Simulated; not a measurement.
**Cost against accuracy in the optics of SrH2O2 (model structure)**

How far do the settings move the optical read-outs of SrH2O2 (model structure)? The structure is a model built here, which may or may not match a known phase.

Program: an electronic-structure code. Level of theory: DFT, PBE, plane-wave PAW, default files, scalar-relativistic, independent-particle optical response without local fields. Results are calculated unless marked as measured.

**1. The structure**

The cell holds 5 atoms: 1 Sr, 2 O and 2 H. Its edges and angles: a = 3.801 Å, b = 3.801 Å, c = 32.465 Å, α = 90.0°, β = 90.0°, γ = 59.2°. All Ca replaced by Sr in a single layer of CaH2O2. Vacuum lies along c. The height across the vacuum is the one that the program set for its solve, not the one typed.

**2. Relaxation**

The structure was built or cut out here, so it is relaxed before any spectrum is computed.

This step: DFT, PBE, plane-wave PAW, default files, scalar-relativistic, relaxation.

input.yaml

```yaml
crystal:
  lattice:
    - [3.80118801, 0.0, 0.0]
    - [1.94411351, 3.26641286, 0.0]
    - [0.0, 0.0, 20.14121473]
  atoms:
    - { symbol: Sr, position: [0.32933318, 0.33209018, 0.5] }
    - { symbol: O, position: [0.0, 0.0, 0.55946762] }
    - { symbol: O, position: [0.66142336, 0.66142336, 0.44053238] }
    - { symbol: H, position: [0.91172372, 0.08850572, 0.60755572] }
    - { symbol: H, position: [0.57291764, 0.74969964, 0.39244428] }
  periodic: [true, true, false]
kpoints:
  mp_grid: { grid: [8, 8, 1] }
scf:
  occupations: { method: fermi_dirac, width: 0.05 }
hamiltonian:
  xc: pbe
  pseudopotentials: { kind: paw }
output:
  forces: true
  stress: true
relax:
  f_tol: 0.02
  max_steps: 50
  cell: {}
```

Launch:

```bash
$ dft run input.yaml --threads 4 --pin off --max-ram 8192MiB --backend cpu --events-out ev --progress --plain --runs-dir out
```

Numbers of over 12 decimals in the logs are rounded to 6 here.

Output:

```text
[...]
cell:  # Å, volume = 430.1744 Å³
    - [3.911835, -0.025306, 0]
    - [1.978958, 3.374437, 0]
    - [0, 0, 32.465211]
  atoms:
    - { symbol: Sr, position: [0.295091, 0.366332, 0.310197] }
    - { symbol: O, position: [-0.038237, 0.033045, 0.346615] }
    - { symbol: O, position: [0.628378, 0.699660, 0.273779] }
    - { symbol: H, position: [0.961793, 0.033051, 0.376426] }
    - { symbol: H, position: [0.628373, 0.699630, 0.243967] }
[key lines of the parts left out:]
SCF converged after 6 iterations
Free energy (F): -4714.988962 eV
Fermi energy:    -3.097766 eV
P = ½ c Tr σ = 0.0146 N/m
```

Run time: 17 s. Hardware: 4 threads of Intel Xeon 6975P-C (Granite Rapids), shared host; peak memory 0.72 GiB.

With the open boundary the program solves in a cell lengthened to 32.5 Å along the normal; volumes below are of that cell.

Step by step:

| step | energy less that of the first step (eV) | largest force component (eV/Å) | volume (Å³) |
| --- | --- | --- | --- |
| 1 | 0.0000 | 2.3342 | 403.10 |
| 2 | -0.0834 | 2.1442 | 416.66 |
| 3 | 0.0660 | 4.1933 | 411.45 |
| 4 | -0.2056 | 0.5028 | 418.74 |
| 5 | -0.2166 | 0.0142 | 427.16 |
| 6 | -0.2172 | 0.0022 | 426.48 |
| 7* | -0.2342 | 0.0047 | 426.48 |
| 8 | -0.2336 | 0.0010 | 429.36 |
| 9 | -0.2332 | 0.0044 | 430.17 |
| 10* | -0.2353 | 0.0047 | 430.17 |

Relaxation steps marked * repeat the geometry before them on a plane-wave basis chosen anew for their cell, so energy and pressure can jump there. Relaxation step 3 was tried and not accepted.

Forces are held to the 2 operations that the run works with; a distortion that breaks them can't arise in this run.

| cell as run | before | after | change |
| --- | --- | --- | --- |
| a (Å) | 3.801 | 3.912 | +2.9 % |
| b (Å) | 3.801 | 3.912 | +2.9 % |
| γ (°) | 59.24 | 59.98 | +1.3 % |

The atoms that moved most (Å, along periodic axes as changes of fractional coordinates times the final cell, across vacuum about the mean position):

| atom | dx | dy | dz | length |
| --- | --- | --- | --- | --- |
| H5 | 0.118 | -0.170 | 0.016 | 0.208 |
| H4 | 0.086 | -0.188 | -0.016 | 0.208 |
| O2 | -0.084 | 0.112 | -0.015 | 0.141 |
| O3 | -0.054 | 0.130 | 0.015 | 0.141 |
| Sr1 | -0.066 | 0.116 | 0.000 | 0.134 |

The relaxed structure:

```xyz
5
Lattice="3.9118 -0.0253 0.0000 1.9790 3.3744 0.0000 0.0000 0.0000 32.4652" Properties=species:S:1:pos:R:3
Sr    1.8793    1.2287   10.0706
O    -0.0842    0.1125   11.2529
O     3.8427    2.3451    8.8883
H     3.8278    0.0872   12.2208
H     3.8426    2.3450    7.9204
```

The relaxation ends with a largest force component of 0.0047 eV/Å.

**3. Spectrum**

The spectrum is a sum over vertical transitions between filled and empty bands at the fixed density, so many empty bands are needed.

This step: DFT, PBE, plane-wave PAW, default files, scalar-relativistic, independent-particle optical response without local fields.

input.yaml

```yaml
crystal:
  lattice:
    - [3.9118354092, -0.0253062098, 0.0]
    - [1.9789580308, 3.3744365137, 0.0]
    - [0.0, 0.0, 19.3]
  atoms:
    - { symbol: Sr, position: [0.2950910028, 0.3663323572, 0.5] }
    - { symbol: O, position: [-0.0382369743, 0.0330451949, 0.561260097] }
    - { symbol: O, position: [0.6283781651, 0.6996603343, 0.438739903] }
    - { symbol: H, position: [0.9617930778, 0.0330507313, 0.6114071465] }
    - { symbol: H, position: [0.6283726287, 0.6996302822, 0.3885928535] }
kpoints:
  mp_grid: { grid: [8, 8, 1] }
scf:
  occupations: { method: fixed }
hamiltonian:
  xc: pbe
  pseudopotentials: { kind: paw }
output:
  optics:
    e_range: [0, 15]
    de: 0.05
    sigma: 0.15
    nscf_kmesh: { grid: [12, 12, 1] }
    bands: { spectra_wanted_up_to: 15 }
```

Output:

```text
[...]
Crystal: 5 atoms, lattice volume = 255.731 Å³
Basis set: ecut = 420 eV, 5033 PW (Γ)
Bands: 17, of which v1, the nominal top of the filled ones, is band 12 counted from 1 (11 counted from 0)
[...]
k-points: 21 of 64 (time reversal used)
[...]
SCF 1 converged in 10 iterations: F = -4714.989031 eV  dr2 = 3.25e-13
[...]
SCF converged after 10 iterations
Free energy (F): -4714.989031 eV
[...]
Fermi energy:    -3.045859 eV
[...]
(head of the table of spectra)
# eps_inf(xx yy zz) = 1.441440 1.441414 1.412948
# eps_inf_bands = all
# eps_inf_summed_bands(xx yy zz) = 1.412362 1.412334 1.390912
# eps_inf_completed(xx yy zz) = 1.441440 1.441414 1.412948
# k_sum = mesh_cells
# eps2_relative_error = 0.0007
# eps_inf_relative_error = 0.0050
# f_sum_n_eff(xx yy zz) = 13.891516 13.890810 15.850239 of n_electrons = 24.000000
# f_sum_n_eff_momentum_only(xx yy zz) = 15.119371 15.119610 17.004858
# n_bands = 61
# n_bands_set_by = photon_energy
# valid_up_to_ev = 19.947145
# evaluated_top_ev = 55.050000
# all_electron_strengths = true
# band_completion = completed
# lanczos_steps = 8
# wanted_up_to_ev = 15.000000
# change_inside_cells = 0.0005 (estimated)
```

Run time: 18 s. Hardware: 4 threads; peak memory 1.2 GiB; 71 s of CPU time.

Numbers from this step:

| Quantity | Value |
| --- | --- |
| static polarisability along x | 0.6780 Å |
| onset (0.5 % absorbance, or the direct gap if higher) | 3.716 eV |
| strongest absorbance peak | 11.56 eV |
| peak absorbance | 10.01 % |
| least direct gap on the mesh | 3.716 eV |
| bands summed | 61 |
| spectra valid up to | 19.95 eV |
| program's estimate of the k-sum error in Im epsilon | 0.07 % |
| electrons in the f-sum | 13.89 |

Absorbance of the free sheet, E ∥ x or y against photon energy; read off at these points:

photon energy (eV), absorbance of the free sheet, E ∥ x or y (%) and a bar:
```
     3.00        0.0 
     3.50        0.0 
     4.00        0.9 ###
     4.50        0.7 ##
     5.00        0.8 ##
     5.50        1.1 ###
     6.00        1.0 ###
     6.50        1.5 #####
     7.00        3.9 ############
     7.15        4.4 #############
     7.50        3.7 ###########
     7.90        4.7 ##############
     8.00        4.5 ##############
     8.50        3.5 ###########
     9.00        2.3 #######
     9.50        3.3 ##########
    10.00        4.6 ##############
    10.50        4.7 ##############
    11.00        8.5 ##########################
    11.50        9.9 ##############################
    12.00        4.0 ############
    12.50        2.8 #########
    13.00        2.7 ########
    13.50        3.0 #########
    14.00        2.4 #######
    14.50        2.6 ########
    15.00        3.7 ###########
```

**4. Functional PBEsol**

Another local or semilocal functional on the same cell shows how much of the result is the choice of functional.

This step: DFT, PBEsol, plane-wave PAW, default files, scalar-relativistic, independent-particle optical response without local fields.

Edit input.yaml of step 3 so:

```diff
@@ -16,3 +16,3 @@
 hamiltonian:
-  xc: pbe
+  xc: pbesol
   pseudopotentials: { kind: paw }
```

Output:

```text
[...]
Crystal: 5 atoms, lattice volume = 255.731 Å³
Basis set: ecut = 420 eV, 5033 PW (Γ)
Bands: 17, of which v1, the nominal top of the filled ones, is band 12 counted from 1 (11 counted from 0)
[...]
k-points: 21 of 64 (time reversal used)
[...]
SCF 1 converged in 10 iterations: F = -4649.274573 eV  dr2 = 1.06e-13
[...]
SCF converged after 10 iterations
Free energy (F): -4649.274573 eV
[...]
Fermi energy:    -3.066025 eV
[...]
(head of the table of spectra)
# eps_inf(xx yy zz) = 1.450288 1.450263 1.414994
# eps_inf_bands = all
# eps_inf_summed_bands(xx yy zz) = 1.421535 1.421509 1.393173
# eps_inf_completed(xx yy zz) = 1.450288 1.450263 1.414994
# k_sum = mesh_cells
# eps2_relative_error = 0.0007
# eps_inf_relative_error = 0.0049
# f_sum_n_eff(xx yy zz) = 13.971543 13.970805 15.900890 of n_electrons = 24.000000
# f_sum_n_eff_momentum_only(xx yy zz) = 15.214847 15.214870 17.054402
# n_bands = 61
# n_bands_set_by = photon_energy
# valid_up_to_ev = 19.959459
# evaluated_top_ev = 55.000000
# all_electron_strengths = true
# band_completion = completed
# lanczos_steps = 8
# wanted_up_to_ev = 15.000000
# change_inside_cells = 0.0005 (estimated)
```

Wall time 18 s (4 threads); peak memory 1.2 GiB.

Numbers from this step:

| Quantity | Value |
| --- | --- |
| static polarisability along x | 0.6916 Å |
| onset (0.5 % absorbance, or the direct gap if higher) | 3.771 eV |
| strongest absorbance peak | 11.58 eV |
| peak absorbance | 10.04 % |
| least direct gap on the mesh | 3.771 eV |
| spectra valid up to | 19.96 eV |
| electrons in the f-sum | 13.97 |

The runs together. Table of absorbance of the free sheet by photon energy; read off at these points:

| photon energy (eV) | base run (%) | functional PBEsol (%) |
| --- | --- | --- |
| 3.00 | 0 | 0 |
| 3.50 | 0.0215 | 0.00563 |
| 4.00 | 0.933 | 1.00 |
| 4.50 | 0.711 | 0.773 |
| 5.00 | 0.768 | 0.708 |
| 5.50 | 1.14 | 1.26 |
| 6.00 | 0.967 | 1.07 |
| 6.50 | 1.53 | 1.75 |
| 7.00 | 3.87 | 4.34 |
| 7.15 | 4.38 | 4.41 |
| 7.50 | 3.67 | 3.83 |
| 7.85 | 4.54 | 4.70 |
| 7.90 | 4.75 | 4.61 |
| 8.00 | 4.50 | 4.24 |
| 8.50 | 3.50 | 3.42 |
| 9.00 | 2.30 | 2.22 |
| 9.50 | 3.35 | 3.41 |
| 10.00 | 4.65 | 4.60 |
| 10.50 | 4.67 | 4.71 |
| 11.00 | 8.47 | 8.56 |
| 11.50 | 9.93 | 9.84 |
| 11.60 | 9.96 | 10.0 |
| 12.00 | 4.02 | 3.89 |
| 12.50 | 2.82 | 2.73 |
| 13.00 | 2.66 | 2.98 |
| 13.50 | 2.97 | 2.92 |
| 14.00 | 2.35 | 2.26 |
| 14.50 | 2.59 | 2.64 |
| 15.00 | 3.66 | 3.62 |

The static polarisability goes from 0.678 to 0.692 Å, the least direct gap goes from 3.72 to 3.77 eV, the onset goes from 3.72 to 3.77 eV and the strongest peak stays at 11.6 eV, at about the same cost.

**5. Scissors of 0.8 eV**

A scissors shift moves all empty bands up rigidly, as a cheap stand-in for the quasiparticle correction.

This step: DFT, PBE, plane-wave PAW, default files, scalar-relativistic, independent-particle optical response without local fields.

Edit input.yaml of step 4 so:

```diff
@@ -16,3 +16,3 @@
 hamiltonian:
-  xc: pbesol
+  xc: pbe
   pseudopotentials: { kind: paw }
@@ -23,2 +23,3 @@
     sigma: 0.15
+    scissors: 0.8
     nscf_kmesh: { grid: [12, 12, 1] }
```

Output:

```text
[...]
Crystal: 5 atoms, lattice volume = 255.731 Å³
Basis set: ecut = 420 eV, 5033 PW (Γ)
Bands: 17, of which v1, the nominal top of the filled ones, is band 12 counted from 1 (11 counted from 0)
[...]
k-points: 21 of 64 (time reversal used)
[...]
SCF 1 converged in 10 iterations: F = -4714.989031 eV  dr2 = 3.25e-13
[...]
SCF converged after 10 iterations
Free energy (F): -4714.989031 eV
[...]
Fermi energy:    -3.045859 eV
[...]
(head of the table of spectra)
# eps_inf(xx yy zz) = 1.408155 1.408135 1.387454
# eps_inf_bands = all
# eps_inf_summed_bands(xx yy zz) = 1.375808 1.375782 1.362988
# eps_inf_completed(xx yy zz) = 1.408155 1.408135 1.387454
# k_sum = mesh_cells
# eps2_relative_error = 0.0007
# eps_inf_relative_error = 0.0053
# f_sum_n_eff(xx yy zz) = 13.448526 13.447719 15.506617 of n_electrons = 24.000000
# f_sum_n_eff_momentum_only(xx yy zz) = 14.713464 14.712320 16.713121
# n_bands = 57
# n_bands_set_by = photon_energy
# valid_up_to_ev = 20.131867
# evaluated_top_ev = 54.750000
# all_electron_strengths = true
# band_completion = completed
# lanczos_steps = 8
# wanted_up_to_ev = 15.000000
# change_inside_cells = 0.0005 (estimated)
```

Run time: 17 s. Hardware: 4 threads; peak memory 1.2 GiB; 66 s of CPU time.

Read-outs, printed or worked out from the files:

| Item | Value |
| --- | --- |
| static polarisability along x | 0.6269 Å |
| onset (0.5 % absorbance, or the direct gap if higher) | 4.516 eV |
| strongest absorbance peak | 12.36 eV |
| peak absorbance | 10.62 % |
| least direct gap on the mesh | 4.516 eV |
| bands summed | 57 |
| spectra valid up to | 20.13 eV |
| electrons in the f-sum | 13.45 |

The runs together. Table of absorbance of the free sheet by photon energy; read off at these points:

| photon energy (eV) | base run (%) | scissors of 0.8 eV (%) |
| --- | --- | --- |
| 3.00 | 0 | 0 |
| 3.50 | 0.0215 | 0 |
| 4.00 | 0.933 | 0 |
| 4.50 | 0.711 | 0.561 |
| 5.00 | 0.768 | 0.982 |
| 5.50 | 1.14 | 0.763 |
| 6.00 | 0.967 | 1.37 |
| 6.50 | 1.53 | 1.20 |
| 7.00 | 3.87 | 1.08 |
| 7.15 | 4.38 | 1.23 |
| 7.50 | 3.67 | 2.33 |
| 7.90 | 4.75 | 4.79 |
| 8.00 | 4.50 | 4.83 |
| 8.50 | 3.50 | 3.94 |
| 8.70 | 3.13 | 5.20 |
| 9.00 | 2.30 | 3.87 |
| 9.50 | 3.35 | 3.41 |
| 10.00 | 4.65 | 2.67 |
| 10.50 | 4.67 | 4.23 |
| 11.00 | 8.47 | 4.85 |
| 11.50 | 9.93 | 7.25 |
| 12.00 | 4.02 | 9.52 |
| 12.35 | 3.07 | 10.6 |
| 12.50 | 2.82 | 9.97 |
| 13.00 | 2.66 | 3.22 |
| 13.50 | 2.97 | 3.40 |
| 14.00 | 2.35 | 2.86 |
| 14.50 | 2.59 | 2.79 |
| 15.00 | 3.66 | 2.36 |

The static polarisability goes from 0.678 to 0.627 Å, the least direct gap goes from 3.72 to 4.52 eV, the onset goes from 3.72 to 4.52 eV and the strongest peak goes from 11.6 to 12.4 eV, at about the same cost.

**6. One more variant**

In this try the input is made faulty on purpose, to show what that does.

Edit input.yaml of step 5 so:

```diff
@@ -15,2 +15,3 @@
   occupations: { method: fixed }
+  max_iter: 60
 hamiltonian:
@@ -23,4 +24,4 @@
     sigma: 0.15
-    scissors: 0.8
     nscf_kmesh: { grid: [12, 12, 1] }
     bands: { spectra_wanted_up_to: 15 }
+    intersmear: 0.1
```

Output:

```text
Error: YAML parse error: error: line 27 column 5: unknown field `intersmear`, expected one of e_range, de, sigma, scheme, scissors, drude_damping, nscf_kmesh, kdotp_interpolation, bands, direct_gap_floor, off_mesh_gap_check, smearing_carriers
  --> <input>:27:5
   |
25 |     nscf_kmesh: { grid: [12, 12, 1] }
26 |     bands: { spectra_wanted_up_to: 15 }
27 |     intersmear: 0.1
   |     ^ unknown field `intersmear`, expected one of e_range, de, sigma, scheme, scissors, drude_damping, nscf_kmesh, kdotp_interpolation, bands, direct_gap_floor, off_mesh_gap_check, smearing_carriers
```

The job ended after 0.02 s (4 threads; peak memory 0.03 GiB).

The run ended with an error.

The program's message: “Error: YAML parse error: error: line 27 column 5: unknown field `intersmear`, expected one of e_range, de, sigma, scheme, scissors, drude_damping, nscf_kmesh, kdotp_interpolation, bands, direct_gap_fl …”

The change that led to it: output.optics.intersmear = 0.1.

The base run's input doesn't have this fault.

**7. Line width, 0.03 eV**

The broadening is typed; it stands in for lifetimes and for the finite mesh, and it sets peak heights.

Edit input.yaml of step 6 so:

```diff
@@ -15,3 +15,2 @@
   occupations: { method: fixed }
-  max_iter: 60
 hamiltonian:
@@ -23,5 +22,4 @@
     de: 0.05
-    sigma: 0.15
+    sigma: 0.03
     nscf_kmesh: { grid: [12, 12, 1] }
     bands: { spectra_wanted_up_to: 15 }
-    intersmear: 0.1
```

Output:

```text
[...]
Crystal: 5 atoms, lattice volume = 255.731 Å³
Basis set: ecut = 420 eV, 5033 PW (Γ)
Bands: 17, of which v1, the nominal top of the filled ones, is band 12 counted from 1 (11 counted from 0)
[...]
k-points: 21 of 64 (time reversal used)
[...]
SCF 1 converged in 10 iterations: F = -4714.989031 eV  dr2 = 3.25e-13
[...]
SCF converged after 10 iterations
Free energy (F): -4714.989031 eV
[...]
Fermi energy:    -3.045859 eV
[...]
(head of the table of spectra)
# eps_inf(xx yy zz) = 1.441562 1.441536 1.413133
# eps_inf_bands = all
# eps_inf_summed_bands(xx yy zz) = 1.410289 1.410258 1.389530
# eps_inf_completed(xx yy zz) = 1.441562 1.441536 1.413133
# k_sum = mesh_cells
# eps2_relative_error = 0.0010
# eps_inf_relative_error = 0.0046
# f_sum_n_eff(xx yy zz) = 13.671504 13.670447 15.692729 of n_electrons = 24.000000
# f_sum_n_eff_momentum_only(xx yy zz) = 14.921541 14.921051 16.868910
# n_bands = 59
# n_bands_set_by = photon_energy
# valid_up_to_ev = 19.889858
# evaluated_top_ev = 54.050000
# all_electron_strengths = true
# band_completion = completed
# lanczos_steps = 9
# wanted_up_to_ev = 15.000000
# change_inside_cells = 0.0006 (estimated)
```

Run time: 19 s. Hardware: 4 threads; peak memory 1.3 GiB.

Numbers from this step:

| Property | Result |
| --- | --- |
| static polarisability along x | 0.6782 Å |
| onset (0.5 % absorbance, or the direct gap if higher) | 3.716 eV |
| strongest absorbance peak | 11.48 eV |
| peak absorbance | 12.27 % |
| least direct gap on the mesh | 3.716 eV |
| bands summed | 59 |
| spectra valid up to | 19.89 eV |
| program's estimate of the k-sum error in Im epsilon | 0.1 % |
| electrons in the f-sum | 13.67 |

(Continued in part 2 of 2.)

[Logs are printed without paths, hosts, clocks, repeated set-up lines and the standing remarks that a program may print on its own settings, such as how far it seeks lower states.]

[Hosts, paths, dates, database ids (printed as entryN), source tags and the programs' standing remarks are cut or masked in the printed files.]
